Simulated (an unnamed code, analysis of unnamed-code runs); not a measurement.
## V_O (site 2) in Li2Si2O5 (Ccc2), charge +1

Aim: the structure, spin and electronic states of V_O (site 2) in Li2Si2O5 (Ccc2) with charge +1. The model is a cell of 144 host atoms with 1 O taken out.

Method: plane-wave PAW DFT, PBEsol; relaxation and single points of a defect supercell at fixed charge in a uniform background, in the unnamed code.

### 1. Starting point

The cell holds 143 atoms: 32 Li, 32 Si and 79 O. Its edges and angles: a = 11.652 Å, b = 14.671 Å, c = 9.579 Å, α = 90.0°, β = 90.0°, γ = 90.0°. It derives from Li2Si2O5 (space group Ccc2). Nearest the centre at fractional (0.453, 0.363, 0.465): Si16 at 1.66 Å, Si118 at 1.66 Å, Li39 at 2.04 Å, O102 at 2.64 Å, O138 at 2.64 Å, O132 at 2.65 Å, O24 at 2.67 Å, O22 at 2.67 Å. The cell carries charge +1.

Known beforehand: the electronic dielectric constant, (2.52, 2.54, 2.57), and the static one, (5.05, 4.97, 5.61), from a response run on this crystal (DFPT, PBEsol) at that run's own cell.

The cell's shortest repeat is 9.6 Å.

Spin is on, and the cell's moment is fixed at 1 μB.

### 2. Geometry, PBEsol

Each atom starts 0.08 Å or so off its site in a random direction. Forces are taken at the zone centre alone. The cell holds 1 electron fewer than the neutral one, with a uniform background that keeps it neutral on the whole. The electron count is odd, so at least one spin is unpaired; this run locks the moment at 1 μB.

Input file qp1_M1.relax_smeared/input.yaml:

```yaml
crystal:
  lattice:
    - [-5.82605845, 0.0, 0.0]
    - [0.0, 14.67097031, 0.0]
    - [0.0, 0.0, -4.78970753]
  atoms:
    - { symbol: Li, position: [0.1520884, 0.05748751, 0.5963174] }
    - { symbol: Li, position: [0.6520884, 0.55748751, 0.5963174] }
    - { symbol: Li, position: [0.1520884, 0.94251249, 0.0963174] }
    - { symbol: Li, position: [0.6520884, 0.44251249, 0.0963174] }
    - { symbol: Li, position: [0.3479116, 0.55748751, 0.0963174] }
    - { symbol: Li, position: [0.8479116, 0.05748751, 0.0963174] }
    - { symbol: Li, position: [0.3479116, 0.44251249, 0.5963174] }
    - { symbol: Li, position: [0.8479116, 0.94251249, 0.5963174] }
    - { symbol: Si, position: [0.34408784, 0.14774883, 0.09358496] }
    - { symbol: Si, position: [0.84408784, 0.64774883, 0.09358496] }
    - { symbol: Si, position: [0.15591216, 0.35225117, 0.09358496] }
    - { symbol: Si, position: [0.65591216, 0.85225117, 0.09358496] }
    - { symbol: Si, position: [0.15591216, 0.64774883, 0.59358496] }
    - { symbol: Si, position: [0.65591216, 0.14774883, 0.59358496] }
    - { symbol: Si, position: [0.34408784, 0.85225117, 0.59358496] }
    - { symbol: Si, position: [0.84408784, 0.35225117, 0.59358496] }
    - { symbol: O, position: [0.33174718, 0.57100984, 0.49888785] }
    - { symbol: O, position: [0.83174718, 0.07100984, 0.49888785] }
    - { symbol: O, position: [0.33174718, 0.42899016, 0.99888785] }
    - { symbol: O, position: [0.83174718, 0.92899016, 0.99888785] }
    - { symbol: O, position: [0.25, 0.75, 0.53445223] }
    - { symbol: O, position: [0.75, 0.25, 0.53445223] }
    - { symbol: O, position: [0.16825282, 0.92899016, 0.49888785] }
    - { symbol: O, position: [0.66825282, 0.42899016, 0.49888785] }
    - { symbol: O, position: [0.25, 0.25, 0.03445223] }
    - { symbol: O, position: [0.75, 0.75, 0.03445223] }
    - { symbol: O, position: [0.40512966, 0.8628393, 0.93031634] }
    - { symbol: O, position: [0.90512966, 0.3628393, 0.93031634] }
    - { symbol: O, position: [0.40512966, 0.1371607, 0.43031634] }
    - { symbol: O, position: [0.90512966, 0.6371607, 0.43031634] }
    - { symbol: O, position: [0.09487034, 0.3628393, 0.43031634] }
    - { symbol: O, position: [0.59487034, 0.8628393, 0.43031634] }
    - { symbol: O, position: [0.09487034, 0.6371607, 0.93031634] }
    - { symbol: O, position: [0.59487034, 0.1371607, 0.93031634] }
    - { symbol: O, position: [0.16825282, 0.07100984, 0.99888785] }
    - { symbol: O, position: [0.66825282, 0.57100984, 0.99888785] }
  supercell: [2, 1, 2]
  defects: [{ vacancy: 27 }]
total_charge: 1
basis:
  ecutwfc: 420
  xc_grid: 2
hamiltonian:
  xc: pbesol
kpoints:
  mp_grid: { grid: [1, 1, 1] }
magnetization:
  spin_polarized: true
  initial_magnetization: 1
  spin_locking: { lock_magnetization: hard }
scf:
  occupations: { method: fermi_dirac, width: 0.01 }
  max_iter: 80
output:
  forces: true
  charged_corrections: { epsilon: [2.52, 2.54, 2.57], static_epsilon: [5.05, 4.97, 5.61] }
relax:
  f_tol: 0.01
  max_steps: 80
  random_displacement: { amplitude: 0.08, seed: 7 }
checkpoint:
  write: "../qp1_M1.relax_smeared.run"
  compress: false
  write_wavefunctions: true
  write_every: 100000
```

Run with:

```
> dft run input.yaml --threads 4 --pin off --max-ram 7536MiB --backend cpu --events-out ev --progress --plain --runs-dir out
```

Numbers of over 12 decimals in the logs are rounded to 6 here.

Log:

```text
[... repeated set-up lines and file paths are left out, and long positions are rounded to six places ...]
Engine: dft, x86_64-unknown-linux-gnu
Pseudopotentials: kind: paw
Pseudopotential: Li, paw, valence charge 3, recommended cutoff 420 eV (normal), Li.paw
Pseudopotential: Si, paw, valence charge 4, recommended cutoff 420 eV (normal), Si.paw
Pseudopotential: O, paw, valence charge 6, recommended cutoff 420 eV (normal), O.paw
Functional definition: PBEsol
  exchange = pbesol_x
  correlation = pbesol_c
Crystal: 143 atoms, lattice volume = 1637.581 Å³
Basis set: ecut = 420 eV, 31987 PW (Γ), exchange–correlation on 160×200×144 points (8 copies of the dense FFT grid, shifted against one another)
Bands: 492, of which v1, the nominal top of the filled ones, is band 349 counted from 1 (348 counted from 0)
Symmetry: 1 space group operations
k-points: 1
Non-local potential: Li, projectors of the file, l = 0: 3, l = 1: 2, l = 2: 1
Non-local potential: Si, projectors of the file, l = 0: 2, l = 1: 2, l = 2: 2
Non-local potential: O, projectors of the file, l = 0: 2, l = 1: 2, l = 2: 1
PAW form: soft (Blöchl's): semilocal exchange-correlation on the pseudo side does not see the compensation charge
PAW frozen core: Si, regenerated for the run's functional, and the local potential with it (the file was generated under x = pbe(κ = 0.804, μ = 0.219515), c = pbe(β = 0.066725))
PAW frozen core: O, regenerated for the run's functional, and the local potential with it (the file was generated under x = pbe(κ = 0.804, μ = 0.219515), c = pbe(β = 0.066725))
PAW one-centre angular grid: Li, 110 points (default); XC on 64 Gauss nodes
PAW one-centre angular grid: Si, 110 points (default); XC on 64 Gauss nodes
PAW one-centre angular grid: O, 110 points (default); XC on 64 Gauss nodes
Initial density: superposition of atomic densities (chi_scale 0.1, normalization cell, long waves kept (reshape's long-wave potential 0.46 eV rms))
Starting moments: Σ|m| = 1 μB on 143 of 143 sites
Initial wavefunctions: pseudopotential atomic-orbital guess
Functional: x = pbesol(κ = 0.804, μ = 0.123457), c = pbesol(β = 0.046)
SCF iter   1: F=—  HF=-70945.231228 eV  |F-HF|=—  |Δ(HF+E_count)|=         —  Δρ=5.58e-2 (↑5.51e-2 ↓5.58e-2)  dr2=2.67e2  dr2_m=1.18e-1  M=1.000 μB ∫|m|=1.041 μB  β_m=0.30  ethr=3.10e-3  ⟨swp⟩=6.0  Hψ=4354  notcnv=0  defer=110
preconditioner: auto → Resta (q_TF=auto, 2.366 Å⁻¹)  ε∞=2.8  [insulator: Δε(μ)=1.469 eV  Ē_g=17.042 eV  σ=0.010 eV  W_gap=1.00  n_scr=368 (ndim 8)  ℏωp=23.1 eV  f_vac=0.005  D(μ)=0.00/eV (n_scr^D=0)  ε∞_Penn≈2.8]
spin=Collinear: Resta preconditioning applied to the charge; magnetization (m = ρ↑ − ρ↓) channel mixes plain (no charge-response kernel on spin).
SCF iter   2: F=—  HF=-70884.453293 eV  |F-HF|=—  |Δ(HF+E_count)|=    6.08e1  Δρ=2.69e-2 (↑2.65e-2 ↓2.69e-2)  dr2=7.95e1  dr2_m=6.17e-2  M=1.000 μB ∫|m|=1.033 μB  β_m=0.43  ethr=3.10e-3  ⟨swp⟩=3.0  Hψ=1783  notcnv=0  defer=278
SCF iter   3: F=—  HF=-70862.151762 eV  |F-HF|=—  |Δ(HF+E_count)|=    2.23e1  Δρ=1.21e-2 (↑1.19e-2 ↓1.21e-2)  dr2=9.95e0  dr2_m=8.98e-3  M=1.000 μB ∫|m|=1.034 μB  β_m=0.63  ethr=3.10e-3  ⟨swp⟩=3.0  Hψ=1626  notcnv=0  defer=277
SCF iter   4: F=—  HF=-70859.552329 eV  |F-HF|=—  |Δ(HF+E_count)|=    2.60e0  Δρ=3.28e-3 (↑2.76e-3 ↓3.28e-3)  dr2=8.41e-1  dr2_m=6.99e-3  M=1.000 μB ∫|m|=1.062 μB  β_m=0.67  ethr=1.43e-3  ⟨swp⟩=4.0  Hψ=1747  notcnv=0  defer=276
SCF iter   5: F=—  HF=-70859.653289 eV  |F-HF|=—  |Δ(HF+E_count)|=   1.01e-1  Δρ=9.25e-3 (↑1.67e-3 ↓9.25e-3)  dr2=4.29e0  dr2_m=2.71e-1  M=1.000 μB ∫|m|=1.141 μB  β_m=0.67  ethr=1.21e-4  ⟨swp⟩=4.0  Hψ=1346  notcnv=0  defer=276
SCF iter   6: F=—  HF=-70859.645500 eV  |F-HF|=—  |Δ(HF+E_count)|=   7.79e-3  Δρ=3.01e-3 (↑1.58e-3 ↓3.01e-3)  dr2=4.67e-1  dr2_m=1.95e-2  M=1.000 μB ∫|m|=1.084 μB  β_m=0.54  ethr=1.21e-4  ⟨swp⟩=3.0  Hψ=1663  notcnv=0  defer=276
SCF iter   7: F=—  HF=-70859.612508 eV  |F-HF|=—  |Δ(HF+E_count)|=   3.30e-2  Δρ=2.15e-3 (↑4.45e-4 ↓2.15e-3)  dr2=2.44e-1  dr2_m=1.64e-2  M=1.000 μB ∫|m|=1.083 μB  β_m=0.69  ethr=6.70e-5  ⟨swp⟩=3.0  Hψ=1285  notcnv=0  defer=276
SCF iter   8: F=—  HF=-70859.607250 eV  |F-HF|=—  |Δ(HF+E_count)|=   5.26e-3  Δρ=1.80e-3 (↑2.69e-4 ↓1.80e-3)  dr2=1.54e-1  dr2_m=1.03e-2  M=1.000 μB ∫|m|=1.077 μB  β_m=0.63  ethr=3.50e-5  ⟨swp⟩=3.0  Hψ=726  notcnv=0  defer=276
SCF iter   9: F=—  HF=-70859.594648 eV  |F-HF|=—  |Δ(HF+E_count)|=   1.26e-2  Δρ=1.35e-3 (↑1.50e-4 ↓1.35e-3)  dr2=8.99e-2  dr2_m=6.78e-3  M=1.000 μB ∫|m|=1.071 μB  β_m=0.60  ethr=2.21e-5  ⟨swp⟩=3.0  Hψ=744  notcnv=0  defer=276
SCF iter  10: F=—  HF=-70859.587442 eV  |F-HF|=—  |Δ(HF+E_count)|=   7.21e-3  Δρ=8.48e-4 (↑8.23e-5 ↓8.48e-4)  dr2=2.39e-2  dr2_m=2.81e-3  M=1.000 μB ∫|m|=1.061 μB  β_m=0.80  ethr=1.29e-5  ⟨swp⟩=3.0  Hψ=742  notcnv=0  defer=276
SCF iter  11: F=—  HF=-70859.584646 eV  |F-HF|=—  |Δ(HF+E_count)|=   2.80e-3  Δρ=4.55e-4 (↑1.78e-4 ↓4.55e-4)  dr2=7.93e-3  dr2_m=7.28e-4  M=1.000 μB ∫|m|=1.059 μB  β_m=0.73  ethr=3.43e-6  ⟨swp⟩=2.0  Hψ=1214  notcnv=0  defer=276
SCF iter  12: F=—  HF=-70859.588183 eV  |F-HF|=—  |Δ(HF+E_count)|=   3.54e-3  Δρ=2.30e-3 (↑1.39e-4 ↓2.30e-3)  dr2=2.57e-1  dr2_m=1.86e-2  M=1.000 μB ∫|m|=1.060 μB  β_m=0.46  ethr=1.14e-6  ⟨swp⟩=2.0  Hψ=1632  notcnv=0  defer=276  recentre
SCF iter  13: F=—  HF=-70859.584424 eV  |F-HF|=—  |Δ(HF+E_count)|=   3.76e-3  Δρ=3.53e-4 (↑7.06e-5 ↓3.53e-4)  dr2=5.92e-3  dr2_m=4.10e-4  M=1.000 μB ∫|m|=1.059 μB  β_m=0.48  ethr=1.14e-6  ⟨swp⟩=3.0  Hψ=1208  notcnv=0  defer=276
SCF iter  14: F=—  HF=-70859.584065 eV  |F-HF|=—  |Δ(HF+E_count)|=   3.58e-4  Δρ=2.26e-4 (↑2.41e-5 ↓2.26e-4)  dr2=1.82e-3  dr2_m=1.81e-4  M=1.000 μB ∫|m|=1.058 μB  β_m=0.40  ethr=8.49e-7  ⟨swp⟩=2.0  Hψ=718  notcnv=0  defer=276
SCF iter  15: F=—  HF=-70859.583664 eV  |F-HF|=—  |Δ(HF+E_count)|=   4.01e-4  Δρ=2.44e-4 (↑1.86e-5 ↓2.44e-4)  dr2=3.18e-3  dr2_m=2.26e-4  M=1.000 μB ∫|m|=1.058 μB  β_m=0.52  ethr=2.61e-7  ⟨swp⟩=1.5  Hψ=716  notcnv=0  defer=276
SCF iter  16: F=—  HF=-70859.583540 eV  |F-HF|=—  |Δ(HF+E_count)|=   1.24e-4  Δρ=1.21e-4 (↑8.93e-6 ↓1.21e-4)  dr2=5.11e-4  dr2_m=5.51e-5  M=1.000 μB ∫|m|=1.057 μB  β_m=0.52  ethr=2.61e-7  ⟨swp⟩=1.5  Hψ=720  notcnv=0  defer=276
SCF iter  17: F=—  HF=-70859.583527 eV  |F-HF|=—  |Δ(HF+E_count)|=   1.25e-5  Δρ=9.21e-5 (↑9.34e-6 ↓9.21e-5)  dr2=3.98e-4  dr2_m=3.11e-5  M=1.000 μB ∫|m|=1.057 μB  β_m=0.42  ethr=7.33e-8  ⟨swp⟩=2.0  Hψ=1203  notcnv=0  defer=276
[...]
relax step   1: F+E_penalty+E_count = -70859.58349941 eV  Δ(F+E_penalty+E_count) = +0.000e0 eV  max|allowed force component| = 7.636e0 eV/Å  Δτ_max = 0.0000 Å  (20 SCF iters, dr2 threshold 2.50e-6 eV, accepted)
[... the SCF cycles and remarks between the steps are left out from here to the last step ...]
relax step   2: F+E_penalty+E_count = -70866.85217558 eV  Δ(F+E_penalty+E_count) = -7.269e0 eV  max|allowed force component| = 4.451e0 eV/Å  Δτ_max = 0.1086 Å  (7 SCF iters, dr2 threshold 1.00e-4 eV, accepted)
relax step   3: F+E_penalty+E_count = -70871.38071363 eV  Δ(F+E_penalty+E_count) = -4.529e0 eV  max|allowed force component| = 6.279e-1 eV/Å  Δτ_max = 0.2000 Å  (7 SCF iters, dr2 threshold 1.00e-4 eV, accepted)
relax step   4: F+E_penalty+E_count = -70871.55256168 eV  Δ(F+E_penalty+E_count) = -1.718e-1 eV  max|allowed force component| = 4.360e-1 eV/Å  Δτ_max = 0.2000 Å  (7 SCF iters, dr2 threshold 2.46e-5 eV, accepted)
relax step   5: F+E_penalty+E_count = -70871.44222987 eV  Δ(F+E_penalty+E_count) = +1.103e-1 eV  max|allowed force component| = 5.039e-1 eV/Å  Δτ_max = 0.2000 Å  (7 SCF iters, dr2 threshold 1.19e-5 eV, rejected (line search))
relax step   6: F+E_penalty+E_count = -70871.63812547 eV  Δ(F+E_penalty+E_count) = -8.556e-2 eV  max|allowed force component| = 1.550e-1 eV/Å  Δτ_max = 0.1000 Å  (9 SCF iters, accepted)
relax step   7: F+E_penalty+E_count = -70871.65121825 eV  Δ(F+E_penalty+E_count) = -1.309e-2 eV  max|allowed force component| = 1.068e-1 eV/Å  Δτ_max = 0.0263 Å  (6 SCF iters, dr2 threshold 3.03e-6 eV, accepted)
relax step   8: F+E_penalty+E_count = -70871.65398584 eV  Δ(F+E_penalty+E_count) = -2.768e-3 eV  max|allowed force component| = 6.320e-2 eV/Å  Δτ_max = 0.0130 Å  (6 SCF iters, dr2 threshold 1.44e-6 eV, accepted)
relax step   9: F+E_penalty+E_count = -70871.65578079 eV  Δ(F+E_penalty+E_count) = -1.795e-3 eV  max|allowed force component| = 8.302e-3 eV/Å  Δτ_max = 0.0072 Å  (5 SCF iters, dr2 threshold 1.40e-6 eV, accepted)
iter 1 solved again at ethr=1.81e-10 eV; its pass at ethr=3.10e-3 eV (dr2=1.26e-6 eV) is discarded
SCF iter   1: F=—  HF=-70871.655782 eV  |F-HF|=—  |Δ(HF+E_count)|=         —  Δρ=5.13e-6 (↑5.02e-6 ↓5.13e-6)  dr2=1.26e-6  dr2_m=2.62e-9  M=1.000 μB ∫|m|=1.045 μB  β_m=0.30  ethr=1.81e-10  ⟨swp⟩=1.0  Hψ=2730  notcnv=0  defer=279
SCF iter   2: F=—  HF=-70871.655781 eV  |F-HF|=—  |Δ(HF+E_count)|=   1.95e-7  Δρ=1.99e-6 (↑1.99e-6 ↓1.94e-6)  dr2=2.05e-7  dr2_m=9.11e-10  M=1.000 μB ∫|m|=1.045 μB  β_m=0.37  ethr=1.81e-10  ⟨swp⟩=2.0  Hψ=1232  notcnv=0  defer=279
SCF iter   3: F=-70871.655782 eV  HF=-70871.655781 eV  |F-HF|=5.04e-8  |Δ(HF+E_count)|=   4.16e-8  Δρ=9.00e-7 (↑8.96e-7 ↓9.00e-7)  dr2=5.89e-8  dr2_m=4.04e-10  M=1.000 μB ∫|m|=1.045 μB  ethr=1.43e-11  ⟨swp⟩=3.0  Hψ=2244  notcnv=0
SCF 10 converged in 3 iterations: F = -70871.655782 eV  dr2 = 5.89e-8
relax step  10: F+E_penalty+E_count = -70871.65578151 eV  Δ(F+E_penalty+E_count) = -7.153e-7 eV  max|allowed force component| = 8.296e-3 eV/Å  Δτ_max = 0.0000 Å  (3 SCF iters, accepted)
NSCF: frozen V_eff on 1 k-points
the band table was solved once a step of the walk had ended and its energy, with any forces and stress, was formed, with the checks that follow a solve (4131 applications of the Hamiltonian). They found nothing against the state; [...]
SCF converged after 3 iterations
Magnetization: 1.0000 μB (349.0000 up, 348.0000 down)
Absolute magnetization: 1.0487 μB (∫|ρ↑−ρ↓|, with the PAW one-centre terms)
Spin contamination: 0.0018 ħ² per cell (⟨S²⟩ above its minimum at these occupations)
Per-site moments (μB) at R_I (Å): [(3.702856221147564e-5, 0.797084), (-8.513594175842473e-5, 0.790737), (-9.004357791220633e-7, 0.797842), [... 140 left out ...]
Free energy (F): -70871.655782 eV
Harris-Foulkes:  -70871.655781 eV  (|F-HF|=5.04e-8)
Internal energy: -70871.655782 eV  (E = F + TS)
E sigma→0 (E₀):  -70871.655782 eV
Fermi energy:    3.428130 (↑ 5.277944, ↓ 3.304882) eV
--- Per-component energies (eV) ---
  E_band       = -4986.374528
  E_kinetic    = 16181.193638
  E_local      = -41488.298942  (includes V_loc(G=0)·N_el)
  E_nonlocal   = 3543.212094
  E_hartree    = 14771.124886
  E_xc         = -7912.983217
  E_vxc        = -9414.400117  (∫ρ·V_xc dr)
  E_paw        = -28694.632111  (= ΣΔE_a)
  E_vpaw       = -3350.531827  (= ΣTr[D̂ρ^β])
  E_aug_tail   = 0.201646  (compensation charges beyond the density's cutoff)
  E_ewald      = -27275.271462
  E_core_change = 3.797686  (= ΣΔE_core)
  E_smearing   = -0.000000  (= −TS)
  E_closure    = 0.000000  (closes the sum)
  E_deformation_potential = 12.898813  (in the stress; not in F)
  Σ components = -70871.655782   (vs F -70871.655782, Δ=0.00e0)
--- Forces (eV/Å), atoms counted from 1 ---
  atom   1  Li     0.00058897    -0.00118820    -0.00000265
  atom   2  Li    -0.00054933     0.00131743     0.00120339
  [... 13 atoms left out ...]
  atom  16  Si    -0.00552931     0.00096423    -0.00487790
  [... 5 atoms left out ...]
  atom  22  O      0.00616778    -0.00439445     0.00587435
  [... 1 atom left out ...]
  atom  24  O      0.00427795    -0.00034384    -0.00336008
  [... 14 atoms left out ...]
  atom  39  Li     0.00053777     0.00464160     0.00415020
  [... 11 atoms left out ...]
  atom  51  Si    -0.00157072     0.00325222    -0.00204564
  [... 38 atoms left out ...]
  atom  90  O      0.00129412    -0.00216082    -0.00292310
  [... 11 atoms left out ...]
  atom 102  O     -0.00292025    -0.00032999    -0.00052950
  [... 15 atoms left out ...]
  atom 118  Si     0.00346953    -0.00067926     0.00750837
  [... 13 atoms left out ...]
  atom 132  O     -0.00829619    -0.00147647     0.00052488
  [... 5 atoms left out ...]
  atom 138  O     -0.00322156    -0.00334229    -0.00490012
  [... 5 atoms left out ...]
  max |Σ_I F_I| component: 3.74e-5 eV/Å
--- Charged-cell corrections in eV (Makov–Payne, q = +1.000 e, ε = [5.050, 4.970, 5.610]) ---
  F (periodic)     = -70871.655782  (uncorrected; the corrections below are reported, never added to it)
  E_corr1          = +0.311903  (monopole, q²α_M/2ε̄L, of the cell on which ε is isotropic)
  F Makov-Payne    = -70871.343879  (F + E_corr1; no measured alignment; for a localised charge, not one spread in a band: unchecked)
  no potential alignment in this run, which stands beside a crystal: run the host's input off dft write-host-input, and read the two finished runs by dft place-levels (neither reads a slab, a wire or a sheet, whose cell leaves a vacuum)
--- Band table (eV) ---
  k-point 0 ↑: bands = ["-39.2110", "-39.0346", "-38.9548", "-38.8872", [... 484 left out ...] "14.6085", "14.6583", "14.7322", "14.7937"]
  k-point 0 ↓: bands = ["-39.2092", "-39.0327", "-38.9520", "-38.8869", [... 484 left out ...] "14.6155", "14.6733", "14.7468", "14.8005"]
--- Relaxed structure (10 steps of the walk, 9 accepted, 0 SCFs on fresh bases) ---
  F+E_penalty+E_count = -70871.65578151 eV   max|allowed force component| = 8.296e-3 eV/Å
  atoms:
    - { symbol: Li, position: [0.075002, 0.057849, 0.297336] }
    - { symbol: Li, position: [0.326060, 0.562322, 0.302784] }
    [... 13 atoms left out ...]
    - { symbol: Si, position: [0.433173, 0.349335, 0.297730] }
    [... 5 atoms left out ...]
    - { symbol: O, position: [0.385017, 0.247856, 0.287053] }
    [... 1 atom left out ...]
    - { symbol: O, position: [0.344174, 0.429073, 0.275319] }
    [... 14 atoms left out ...]
    - { symbol: Li, position: [0.313157, 0.450308, 0.552074] }
    [... 11 atoms left out ...]
    - { symbol: Si, position: [0.417422, 0.351398, 0.793819] }
    [... 38 atoms left out ...]
    - { symbol: O, position: [0.660234, 0.430643, 0.488889] }
    [... 11 atoms left out ...]
    - { symbol: O, position: [0.552717, 0.361367, 0.210213] }
    [... 15 atoms left out ...]
    - { symbol: Si, position: [0.583480, 0.349586, 0.542377] }
    [... 13 atoms left out ...]
    - { symbol: O, position: [0.621881, 0.247300, 0.511345] }
    [... 5 atoms left out ...]
    - { symbol: O, position: [0.539546, 0.364074, 0.702552] }
    [... 5 atoms left out ...]
```

It took 3.8 min on 4 threads of Intel Xeon Platinum 8488C (Sapphire Rapids), shared host; peak memory 4.5 GiB; 15 min of CPU time.

The steps of the relaxation:

| step | energy less that of the first step (eV) | largest force component (eV/Å) |
| --- | --- | --- |
| 1 | 0.0000 | 7.6364 |
| 2 | -7.2687 | 4.4510 |
| 3 | -11.7972 | 0.6279 |
| 4 | -11.9691 | 0.4360 |
| 5 | -11.8587 | 0.5039 |
| 6 | -12.0546 | 0.1550 |
| 7 | -12.0677 | 0.1068 |
| 8 | -12.0705 | 0.0632 |
| 9 | -12.0723 | 0.0083 |
| 10 | -12.0723 | 0.0083 |

Relaxation step 5 was tried and not accepted.

The atoms that moved most (Å, from the sites as typed, ahead of the random displacement, the mean shift of all atoms taken out):

| atom | dx | dy | dz | length |
| --- | --- | --- | --- | --- |
| O24 | -0.118 | 0.000 | -0.250 | 0.277 |
| O22 | -0.118 | -0.033 | -0.192 | 0.228 |
| Li39 | 0.149 | 0.113 | -0.040 | 0.191 |
| O138 | 0.091 | 0.017 | 0.119 | 0.150 |
| Si16 | -0.131 | -0.044 | -0.011 | 0.139 |
| O90 | 0.064 | 0.023 | 0.099 | 0.120 |
| Li78 | -0.030 | 0.034 | 0.088 | 0.099 |
| O28 | -0.029 | 0.085 | -0.018 | 0.092 |

The largest force component ends at 0.0083 eV/Å, within the tolerance of 0.01 eV/Å. The energy fell by 12.07 eV, counted from the randomly displaced start.

The atoms nearest to the centre after the run:

| atom | distance (Å) |
| --- | --- |
| Si16 | 1.632 |
| Si118 | 1.706 |
| Li39 | 2.231 |
| O24 | 2.418 |
| O138 | 2.490 |
| O22 | 2.525 |
| O90 | 2.626 |
| O132 | 2.638 |

[end of part 1 of 2]

[Logs are printed without paths, hosts, clocks, repeated set-up lines and the standing remarks that a program may print on its own settings, such as how far it seeks lower states.]

[Hosts, paths, dates, database ids (printed as entryN), source tags and the programs' standing remarks are cut or masked in the printed files.]

[A defect's name tells the site on which it was built; relaxed atoms can leave that site.]

[For some hosts the program warned that the k-mesh of the response run may be too coarse for force constants and the static dielectric constant; such warnings are not shown here.]
